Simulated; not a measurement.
# Ca_Al-Bi_N (0) in a 72-atom cell of AlN (P6_3mc), part 3 of 3

One charge state (0) of a complex in AlN (P6_3mc), run in a cell of 72 host atoms with 1 Al and 1 N taken out and 1 Ca and 1 Bi put in.

Plane-wave PAW DFT, r2SCAN; relaxation and single points of a defect supercell.

So far. Step 3 (Single point): Under r2SCAN at the first k-point of a 2×2×2 shifted mesh, the highest filled state is spin down, spread over 6 of 72 atoms, and the lowest empty one, 0.85 eV above it, is spin down, spread over 5 of 72 atoms.

### 4. A variation

Level of this step: plane-wave PAW DFT, r2SCAN; relaxation of a defect supercell at fixed charge, one choice changed; PAW set soft_1.

The first relaxation is repeated from another random start, with a change in its input.

q0_M1.try0/input.yaml reads:

```yaml
crystal:
  lattice:
    - [9.31956554, 9.0e-08, 0.0]
    - [-4.65978284, 8.07098046, 0.0]
    - [0.0, 0.0, 9.95647772]
  atoms:
    - { symbol: Al, position: [0.22222222, 0.11111111, 0.24960167] }
    - { symbol: Al, position: [0.11111111, 0.22222222, 0.49960167] }
    - { symbol: "N", position: [0.22222222, 0.11111111, 0.44039833] }
    - { symbol: "N", position: [0.11111111, 0.22222222, 0.19039833] }
    - { symbol: Al, position: [0.22222222, 0.11111111, 0.74960167] }
    - { symbol: Al, position: [0.11111111, 0.22222222, 0.99960167] }
    - { symbol: "N", position: [0.22222222, 0.11111111, 0.94039833] }
    - { symbol: "N", position: [0.11111111, 0.22222222, 0.69039833] }
    - { symbol: Al, position: [0.22222222, 0.44444444, 0.24960167] }
    - { symbol: Al, position: [0.11111111, 0.55555556, 0.49960167] }
    - { symbol: Bi, position: [0.22222222, 0.44444444, 0.44039833] }
    - { symbol: "N", position: [0.11111111, 0.55555556, 0.19039833] }
    - { symbol: Al, position: [0.22222222, 0.44444444, 0.74960167] }
    - { symbol: Al, position: [0.11111111, 0.55555556, 0.99960167] }
    - { symbol: "N", position: [0.22222222, 0.44444444, 0.94039833] }
    - { symbol: "N", position: [0.11111111, 0.55555556, 0.69039833] }
    - { symbol: Al, position: [0.22222222, 0.77777778, 0.24960167] }
    - { symbol: Al, position: [0.11111111, 0.88888889, 0.49960167] }
    - { symbol: "N", position: [0.22222222, 0.77777778, 0.44039833] }
    - { symbol: "N", position: [0.11111111, 0.88888889, 0.19039833] }
    - { symbol: Al, position: [0.22222222, 0.77777778, 0.74960167] }
    - { symbol: Al, position: [0.11111111, 0.88888889, 0.99960167] }
    - { symbol: "N", position: [0.22222222, 0.77777778, 0.94039833] }
    - { symbol: "N", position: [0.11111111, 0.88888889, 0.69039833] }
    - { symbol: Al, position: [0.55555556, 0.11111111, 0.24960167] }
    - { symbol: Al, position: [0.44444444, 0.22222222, 0.49960167] }
    - { symbol: "N", position: [0.55555556, 0.11111111, 0.44039833] }
    - { symbol: "N", position: [0.44444444, 0.22222222, 0.19039833] }
    - { symbol: Al, position: [0.55555556, 0.11111111, 0.74960167] }
    - { symbol: Al, position: [0.44444444, 0.22222222, 0.99960167] }
    - { symbol: "N", position: [0.55555556, 0.11111111, 0.94039833] }
    - { symbol: "N", position: [0.44444444, 0.22222222, 0.69039833] }
    - { symbol: Al, position: [0.55555556, 0.44444444, 0.24960167] }
    - { symbol: Ca, position: [0.44444444, 0.55555556, 0.49960167] }
    - { symbol: "N", position: [0.55555556, 0.44444444, 0.44039833] }
    - { symbol: "N", position: [0.44444444, 0.55555556, 0.19039833] }
    - { symbol: Al, position: [0.55555556, 0.44444444, 0.74960167] }
    - { symbol: Al, position: [0.44444444, 0.55555556, 0.99960167] }
    - { symbol: "N", position: [0.55555556, 0.44444444, 0.94039833] }
    - { symbol: "N", position: [0.44444444, 0.55555556, 0.69039833] }
    - { symbol: Al, position: [0.55555556, 0.77777778, 0.24960167] }
    - { symbol: Al, position: [0.44444444, 0.88888889, 0.49960167] }
    - { symbol: "N", position: [0.55555556, 0.77777778, 0.44039833] }
    - { symbol: "N", position: [0.44444444, 0.88888889, 0.19039833] }
    - { symbol: Al, position: [0.55555556, 0.77777778, 0.74960167] }
    - { symbol: Al, position: [0.44444444, 0.88888889, 0.99960167] }
    - { symbol: "N", position: [0.55555556, 0.77777778, 0.94039833] }
    - { symbol: "N", position: [0.44444444, 0.88888889, 0.69039833] }
    - { symbol: Al, position: [0.88888889, 0.11111111, 0.24960167] }
    - { symbol: Al, position: [0.77777778, 0.22222222, 0.49960167] }
    - { symbol: "N", position: [0.88888889, 0.11111111, 0.44039833] }
    - { symbol: "N", position: [0.77777778, 0.22222222, 0.19039833] }
    - { symbol: Al, position: [0.88888889, 0.11111111, 0.74960167] }
    - { symbol: Al, position: [0.77777778, 0.22222222, 0.99960167] }
    - { symbol: "N", position: [0.88888889, 0.11111111, 0.94039833] }
    - { symbol: "N", position: [0.77777778, 0.22222222, 0.69039833] }
    - { symbol: Al, position: [0.88888889, 0.44444444, 0.24960167] }
    - { symbol: Al, position: [0.77777778, 0.55555556, 0.49960167] }
    - { symbol: "N", position: [0.88888889, 0.44444444, 0.44039833] }
    - { symbol: "N", position: [0.77777778, 0.55555556, 0.19039833] }
    - { symbol: Al, position: [0.88888889, 0.44444444, 0.74960167] }
    - { symbol: Al, position: [0.77777778, 0.55555556, 0.99960167] }
    - { symbol: "N", position: [0.88888889, 0.44444444, 0.94039833] }
    - { symbol: "N", position: [0.77777778, 0.55555556, 0.69039833] }
    - { symbol: Al, position: [0.88888889, 0.77777778, 0.24960167] }
    - { symbol: Al, position: [0.77777778, 0.88888889, 0.49960167] }
    - { symbol: "N", position: [0.88888889, 0.77777778, 0.44039833] }
    - { symbol: "N", position: [0.77777778, 0.88888889, 0.19039833] }
    - { symbol: Al, position: [0.88888889, 0.77777778, 0.74960167] }
    - { symbol: Al, position: [0.77777778, 0.88888889, 0.99960167] }
    - { symbol: "N", position: [0.88888889, 0.77777778, 0.94039833] }
    - { symbol: "N", position: [0.77777778, 0.88888889, 0.69039833] }
  host:
    repeats: [3, 3, 2]
    atoms:
      - { symbol: Al, position: [0.66666667, 0.33333333, 0.49920333] }
      - { symbol: Al, position: [0.33333333, 0.66666667, 0.99920333] }
      - { symbol: "N", position: [0.66666667, 0.33333333, 0.88079667] }
      - { symbol: "N", position: [0.33333333, 0.66666667, 0.38079667] }
basis:
  ecutwfc: 500
  xc_grid: 2
hamiltonian:
  xc: r2scan
  pseudopotentials: { kind: paw, paw: { folder: soft_1 } }
kpoints:
  mp_grid: { grid: [1, 1, 1], shift: [0.25, 0.25, 0.25] }
magnetization:
  spin_polarized: true
  initial_magnetization: 1
  spin_locking: { lock_magnetization: hard }
scf:
  occupations: { method: fixed }
  max_iter: 60
output:
  forces: true
  charged_corrections:
    epsilon: [4.49, 4.49, 4.72]
    static_epsilon: [8.15, 8.15, 9.65]
    defect_position: [0.333333, 0.5, 0.47]
relax:
  f_tol: 0.02
  max_steps: 40
  random_displacement: { amplitude: 0.05, seed: 9403 }
  constraints:
    - { sites: [0, 3, 4, 5, 6, 11, 13, 14, 16, 17, 19, 20, 21, 22, 23, 24, 26, 27, 28, 29, 30, 31, 36, 37, 38, 43, 44, 45, 46, 47, 48, 49, 50, 51, 52, 53, 54, 55, 56, 57, 58, 59, 60, 61, 62, 63, 64, 65, 66, 67, 68, 69, 70, 71], fix: xyz }
```

The run is started by

```console
$ dft run input.yaml --threads 4 --pin off --max-ram 7536MiB --backend cpu --events-out ev --progress --plain --runs-dir out
```

Numbers of over 12 decimals in the logs are rounded to 6 here.

The log of the run:

```text
[...]
Crystal: 72 atoms, lattice volume = 748.907 Å³
Basis set: ecut = 500 eV, 18913 PW (Γ), exchange–correlation on 144×144×150 points (8 copies of the dense FFT grid, shifted against one another)
Bands: 225, of which v1, the nominal top of the filled ones, is band 153 counted from 1 (152 counted from 0)
Symmetry: 1 space group operations
k-points: 1
[...]
Starting moments: Σ|m| = 1 μB on 72 of 72 sites
[...]
SCF iter   1: F=—  HF=-46740.625523 eV  |F-HF|=—  |Δ(HF+E_count)|=         —  Δρ=6.63e-2 (↑6.63e-2 ↓6.53e-2)  dr2=2.02e2  dr2_τ=4.74e0  dr2_m=6.97e-2  M=1.000 μB ∫|m|=1.006 μB  β_m=1.20  ethr=3.10e-3  ⟨swp⟩=8.0  Hψ=2246  notcnv=0  defer=136
[...]
SCF iter  12: F=-46696.597449 eV  HF=-46696.597449 eV  |F-HF|=3.70e-7  |Δ(HF+E_count)|=   6.73e-7  Δρ=1.01e-5 (↑1.01e-5 ↓1.01e-5)  dr2=1.32e-6  dr2_τ=3.85e-8  dr2_m=1.75e-8  M=1.000 μB ∫|m|=1.134 μB  ethr=1.63e-9  ⟨swp⟩=3.5  Hψ=1067  notcnv=0
SCF 1 converged in 12 iterations: F = -46696.597449 eV  dr2 = 1.32e-6
[...]
relax step   1: F+E_penalty+E_count = -46696.59744856 eV  Δ(F+E_penalty+E_count) = +0.000e0 eV  max|allowed force component| = 2.784e1 eV/Å  Δτ_max = 0.0000 Å  (12 SCF iters, dr2 threshold 1.00e-5 eV, accepted)
[...]
relax step   2: F+E_penalty+E_count = -46710.14545548 eV  Δ(F+E_penalty+E_count) = -1.355e1 eV  max|allowed force component| = 1.250e1 eV/Å  Δτ_max = 0.1950 Å  (8 SCF iters, dr2 threshold 1.00e-4 eV, accepted)
[...]
atom   1  Al     0.16360946     0.05612090    -0.00053404
  atom   2  Al    -0.01135180     0.00969493    -0.00101532
  [... 6 atoms left out ...]
  atom   9  Al    -0.00278246    -0.00556488    -0.00670035
  atom  10  Al     0.00332703    -0.01317931     0.00616395
  atom  11  Bi    -0.00458471     0.00213709     0.00801128
  [... 1 atom left out ...]
  atom  13  Al    -0.00159361    -0.00374329    -0.00506612
  [... 20 atoms left out ...]
  atom  34  Ca     0.01621401     0.00393087     0.00707872
  atom  35  N     -0.00846292     0.00545904     0.00657320
  atom  36  N      0.00142170     0.00038502    -0.00364006
  [... 3 atoms left out ...]
  atom  40  N     -0.00498127    -0.00169497     0.00116048
  [... 2 atoms left out ...]
  atom  43  N      0.00241416    -0.00499872     0.00607700
  [... 29 atoms left out ...]
  max |Σ_I F_I| component: 1.26e-2 eV/Å
--- Band table (eV) ---
[...]
--- Relaxed structure (8 steps of the walk, 7 accepted, 0 SCFs on fresh bases) ---
  F+E_penalty+E_count = -46719.77119748 eV   max|allowed force component| = 1.622e-2 eV/Å
  atoms:
    - { symbol: Al, position: [0.222222, 0.111111, 0.24960167] }
    - { symbol: Al, position: [0.090118, 0.173688, 0.517002] }
    [... 6 atoms left out ...]
    - { symbol: Al, position: [0.232142, 0.449195, 0.198640] }
    - { symbol: Al, position: [0.090844, 0.584855, 0.518438] }
    - { symbol: Bi, position: [0.231780, 0.450282, 0.438572] }
    [... 1 atom left out ...]
    - { symbol: Al, position: [0.219662, 0.443221, 0.747543] }
    [... 20 atoms left out ...]
    - { symbol: Ca, position: [0.528713, 0.599013, 0.521381] }
    - { symbol: N, position: [0.574247, 0.424098, 0.427516] }
    - { symbol: N, position: [0.458930, 0.562621, 0.181324] }
    [... 3 atoms left out ...]
    - { symbol: N, position: [0.442033, 0.554063, 0.722354] }
    [... 2 atoms left out ...]
    - { symbol: N, position: [0.575635, 0.818925, 0.427075] }
    [... 29 atoms left out ...]
[key lines of the parts left out:]
SCF converged after 2 iterations
Magnetization: 1.0000 μB (153.0000 up, 152.0000 down)
Free energy (F): -46719.771197 eV
Fermi energy:    9.129394 (↑ 8.978830, ↓ 9.129394) eV
```

Elapsed: 4.6 min, on 4 threads of Arm Neoverse V1, shared host; peak memory 2.5 GiB; 18 min of CPU time.

The run converged with other settings, drawn as a test and not checked for convergence; the results below rest on the first set.

What was changed: neighbours alone relax (within 3.6 A).

Its energy stands 2.509 eV above that of the sound run.

From the caveats of place-levels on the r2SCAN run of this state at a 2×2×2 shifted mesh, each cut to its opening words:

- charge 0 (1 μB): the far atoms show a dipole or second moment of the defect's charge, for which the correction takes or leaves out 0.191 eV: further moments aren't read, and [...]
- charge 0 (1 μB): flagged: stability check not made

### 5. Outcome

| Quantity | Value |
| --- | --- |
| charge | 0 |
| total moment | 1.00 μB, locked in the input |
| energy gained in the first finished relaxation of this state as set up | 24.76 eV, from the randomly displaced start |
| largest displacement from the ideal sites | 1.07 Å |
| atoms nearest to the centre | Bi 0.71, Ca 2.01, Al 2.61, N 2.63, Al 2.64, N 2.70 Å |
| highest filled state at the first k-point | spin down, spread over 6 of 72 atoms |
| lowest empty state at the first k-point | 0.85 eV above it, spin down, spread over 5 of 72 atoms |

At charge 0 the cell relaxes by 24.76 eV from its start (a figure that depends in part on that start) in its first finished relaxation; after the last one (r2SCAN) atoms stand up to 1.07 Å from the ideal sites; at the first k-point the highest filled state is spread over 6 of 72 atoms and the lowest empty one lies 0.85 eV above it. place-levels (r2SCAN) holds charge 0 at 1 μB, and puts (+1/0) at 1.70 eV and (0/−1) at 2.76 eV above the valence top, with a gap of 4.88 eV. The energy fell by 24.756 eV from the randomly displaced start; against the sites as typed, Ca34 ends farthest off, by 1.07 Å, once the mean shift is taken out. Limits: r2SCAN makes the gap too small and tends to spread out bound carriers; spin–orbit coupling, which can matter with heavy atoms, is left out; force components of up to 0.19 eV/Å remain in a run at the final settings.

[Logs are printed without paths, hosts, clocks, repeated set-up lines and the standing remarks that a program may print on its own settings, such as how far it seeks lower states.]

[Hosts, paths, dates, database ids (printed as entryN), source tags and the programs' standing remarks are cut or masked in the printed files.]

[A defect's name tells the site on which it was built; relaxed atoms can leave that site.]

[For some hosts the program warned that the k-mesh of the response run may be too coarse for force constants and the static dielectric constant; such warnings are not shown here.]
